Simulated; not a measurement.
# Thermal amplitudes and Debye–Waller factors of Pd and Te in PdTe at 300 K from self force constants

A full phonon calculation for PdTe gives me a mean-square displacement for each atom. Before these go into a diffraction refinement as starting values, I want to know whether their size makes sense. The quickest check uses one number per atom: the self force constant Φ, the restoring force per unit displacement when that atom alone is moved. How much of the thermal amplitude at 300 K does this number fix?

The crystal has the NiAs structure. Both sites are uniaxial, so motion along the hexagonal axis differs from motion across it. I take a third of the trace of both Φ and the displacement tensor, and work with a spectrum averaged over the three directions.

## From a force constant to an amplitude

A harmonic mode of frequency ω has a mean energy (ħω/2) coth(ħω/2k_BT), half of it potential. Summing over the modes, each weighted by its share of the atom's motion, gives for one direction

U = ⟨u²⟩ = (ħ/2M) ⟨coth(ħω/2k_BT)/ω⟩

With the same weights, the diagonal element of the dynamical matrix gives

Φ = M⟨ω²⟩

So Φ fixes the second moment of the spectrum exactly. The amplitude depends on a different average, and I must assume a shape to reach it.

**Einstein.** I hold the neighbours fixed. All the weight then sits at ω_E² = Φ/M. Since coth(ħω/2k_BT)/ω is a convex function of ω², any spread of frequencies at fixed ⟨ω²⟩ raises U. This estimate is therefore a lower bound within the harmonic model.

**Debye.** I let the neighbours move, with a spectrum proportional to ω² up to a cutoff ω_D. Then ⟨ω²⟩ = (3/5)ω_D², so ω_D² = (5/3)Φ/M. With Θ_D = ħω_D/k_B and x = Θ_D/T,

U_D = (3ħ²T/Mk_BΘ_D²) [φ(x) + x/4]

φ(x) = (1/x) ∫₀ˣ t dt/(eᵗ − 1)

φ(x) + x/4 = 1 + x²/36 − x⁴/3600 + …

In the classical limit U = k_BT⟨ω⁻²⟩/M. The Einstein value becomes k_BT/Φ, and the Debye value is 9/5 of that, because ⟨ω⁻²⟩ = 3/ω_D². The mass drops out of both.

| quantity | symbol | value | unit | origin |
| --- | --- | --- | --- | --- |
| temperature | T | 300 | K | chosen condition |
| sin θ/λ of a reflection | sinθ/λ | 0.5 | 1/Å | chosen condition |
| shortest interatomic distance | d | 2.780 | Å | computed [1] |
| highest frequency of the computed spectrum | ν~_max | 194.8 | cm⁻¹ | computed [1] |
| geometric mean frequency of the spectrum | ν~_log | 98.80 | cm⁻¹ | computed [1] |
| mass of Te | M_Te | 127.60 | u | tabulated atomic mass (natural abundance) |
| self force constant of Te, a third of the trace | Φ_Te | 5.753 | eV/Å² | computed [1] |
| mass of Pd | M_Pd | 106.42 | u | tabulated atomic mass (natural abundance) |
| self force constant of Pd, a third of the trace | Φ_Pd | 5.194 | eV/Å² | computed [1] |

[1] Computed: unnamed code, DFT PBEsol, scalar-relativistic, plane waves, PAW; PAW set soft_1.

Constants: ħ = 1.0546×10⁻³⁴ J s; k_B = 1.3806×10⁻²³ J/K; u = 1.6605×10⁻²⁷ kg; e = 1.6022×10⁻¹⁹ C.

The runs behind the computed values (settings):

| task | program | k mesh | q mesh or supercell | cutoff | occupations | volume an atom (Å³) | gap on the mesh (eV) |
| --- | --- | --- | --- | --- | --- | --- | --- |
| phonons by linear response | unnamed code | 9×9×6 | 3×3×2 | 420 eV | methfessel-paxton 0.2 eV | 20.998 | none |

## Tellurium

In SI units the force constant is

Φ = 5.753 × 1.6022×10⁻¹⁹ × 10²⁰ = 92.17 N/m

and the mass is

M = 127.60 × 1.6605×10⁻²⁷ = 2.119×10⁻²⁵ kg

With ħ/k_B = 7.639×10⁻¹² K s, the Einstein temperature is

Θ_E = (ħ/k_B) √(Φ/M) = 7.639×10⁻¹² × √(92.17 / 2.119×10⁻²⁵) = 159.3 K

The thermal factor is coth(159.3/600) = 3.855, so

U_E = [ħ²/(2Mk_BΘ_E)] coth(Θ_E/2T)

U_E = (1.0546×10⁻³⁴)² / (2 × 2.119×10⁻²⁵ × 1.3806×10⁻²³ × 159.3) × 3.855 = 4.60×10⁻²³ m² = 0.00460 Å²

For the Debye shape,

x = √(5/3) × 159.3/300 = 0.6855

φ(x) + x/4 = 1 + 0.6855²/36 − 0.6855⁴/3600 = 1.013

Writing Θ_D = xT in the law,

U_D = 3 × (1.0546×10⁻³⁴)² / (2.119×10⁻²⁵ × 1.3806×10⁻²³ × 300 × 0.6855²) × 1.013 = 8.20×10⁻²³ m² = 0.00820 Å²

The bracket shows that quantum corrections are only about 1 % here. The ratio U_D/U_E = 1.78 is accordingly close to the classical 9/5.

## Palladium

The same steps give

Φ = 5.194 × 1.6022×10⁻¹⁹ × 10²⁰ = 83.22 N/m

M = 106.42 × 1.6605×10⁻²⁷ = 1.767×10⁻²⁵ kg

Θ_E = 7.639×10⁻¹² × √(83.22 / 1.767×10⁻²⁵) = 165.8 K

With coth(165.8/600) = 3.710,

U_E = (1.0546×10⁻³⁴)² / (2 × 1.767×10⁻²⁵ × 1.3806×10⁻²³ × 165.8) × 3.710 = 5.10×10⁻²³ m² = 0.00510 Å²

x = √(5/3) × 165.8/300 = 0.7135

φ(x) + x/4 = 1 + 0.7135²/36 − 0.7135⁴/3600 = 1.014

U_D = 3 × (1.0546×10⁻³⁴)² / (1.767×10⁻²⁵ × 1.3806×10⁻²³ × 300 × 0.7135²) × 1.014 = 9.08×10⁻²³ m² = 0.00908 Å²

In both estimates palladium moves more than tellurium because its cage is softer. Its lower mass hardly matters at this temperature.

## What a diffraction experiment would see

An atom's scattering amplitude is damped by exp[−B (sin θ/λ)²], with B = 8π²U. For tellurium in the Debye estimate,

B = 8π² × 0.00820 = 0.647 Å²

If all atoms had this B, the intensity of a reflection at sin θ/λ = 0.5 Å⁻¹ would be reduced by the factor

exp(−2 × 0.647 × 0.5²) = 0.724

Since B is proportional to U, palladium has a B of roughly 0.7 Å². The Einstein picture would give only about 0.4 Å² for either atom.

To see whether a harmonic treatment is reasonable, I compare tellurium's three-dimensional displacement with the shortest interatomic distance:

√(3 × 0.00820) / 2.780 = 0.056

This is well below the tenth or so at which crystals tend to melt.

## Against the full spectrum

The reference is the harmonic sum over all computed phonons, at the PBEsol level and the static volume. It is not a measurement.

| quantity | by hand | reference | unit | hand value less reference |
| --- | --- | --- | --- | --- |
| Einstein amplitude of Te, against the sum over the full harmonic spectrum (a third of the trace of U) | 0.00460 | 0.00897 (a) | Å² | −0.00437 (−49 %) |
| Debye amplitude of Te, against the same | 0.00820 | 0.00897 (a) | Å² | −7.7×10⁻⁴ (−8.6 %) |
| Einstein amplitude of Pd, against the sum over the full harmonic spectrum (a third of the trace of U) | 0.00510 | 0.0108 (a) | Å² | −0.00570 (−53 %) |
| Debye amplitude of Pd, against the same | 0.00908 | 0.0108 (a) | Å² | −0.00172 (−15.9 %) |

(a) Full calculation, as in [1].

The Einstein picture loses about half the amplitude. What it leaves out is the motion of the neighbours, above all in low-frequency acoustic waves, where an atom and its neighbours move largely together at little cost in energy. In a classical Debye spectrum the density of modes, ω², cancels the weight ω⁻², so equal intervals of frequency contribute equally to U. The lowest tenth of the frequency range holds a thousandth of the modes and a tenth of the amplitude.

The Debye shape recovers most of the loss but still falls short, by 8.6 % for tellurium and 15.9 % for palladium. Estimate and reference share the same force constants, so an error of the functional cannot explain the gap. The finite mesh of the reference cannot either: it misses part of the longest waves, and adding them would widen the gap. What remains is the shape. At the same second moment, each atom's true spectrum has more weight at low frequency than Debye's.

The computed frequencies fit this. In a Debye spectrum ⟨ln ω⟩ = ln ω_D − 1/3, so the top lies a factor e^(1/3) ≈ 1.4 above the geometric mean. Here the factor is 194.8/98.80 = 1.97. The crystal's spectrum reaches further above its mean than Debye's, and such modes must be balanced by softer ones if the second moment is to stay fixed. The full calculation does show acoustic modes that stay soft even at wavelengths of a few cells.

So the full calculation passes the check: its amplitudes lie moderately above the Debye estimate. They also lie above the Einstein bound, as any harmonic sum with these force constants must. The self force constant with a Debye shape gives the directional average of B to within about a sixth. At the reflection considered, this shortfall in B makes the intensity factor too large by roughly 3 % with tellurium's B and 7 % with palladium's. The average also hides a difference that a refinement should keep: in the full calculation palladium moves more across the hexagonal axis, tellurium more along it.

Against a measurement, the force constants themselves would matter. Classically, for a fixed shape of the spectrum, U varies as 1/Φ, so a small relative error in Φ shifts U by about as much the other way. Thermal expansion, anharmonicity and static disorder usually raise the measured value above the harmonic one.

## Where the estimate holds

The truncated series serves down to about T = Θ_D/3. Below that the integral φ(x) must be evaluated in full, and as T approaches zero only the zero-point motion is left:

U_D → 3ħ²/(4Mk_BΘ_D)

U_E → ħ²/(2Mk_BΘ_E)

Their ratio is (3/2)√(3/5), about 1.2, so the choice of shape matters much less in the cold.

Well above room temperature, U rises in proportion to T only while Φ stays constant. Once expansion softens the cage, force constants at the expanded volume are needed, and then an anharmonic treatment such as molecular dynamics. Vacancies or extra metal atoms, common in NiAs-type compounds, add a static part to U that does not vanish on cooling. At surfaces and in very small particles, atoms with missing neighbours need their own Φ.

Wall times in the study that this comes from, which may hold more runs than are used here (PBEsol, TePd, 4 atoms, k-mesh 9×9×6, cutoff 420 eV), all on 1 × NVIDIA GB200 (shared by up to 2 runs) with 16 threads of Arm Neoverse V2, shared host:

| run | q-mesh | dense mesh | runs | wall time |
| --- | --- | --- | --- | --- |
| cell relaxation | – | – | 2 | 3.2 to 3.7 s each |
| DFPT phonons and electron-phonon coupling | 3×3×2 | 18×18×12 | 1 | 69 s |

[Starting structures of one or more of these runs were taken from the Crystallography Open Database.]
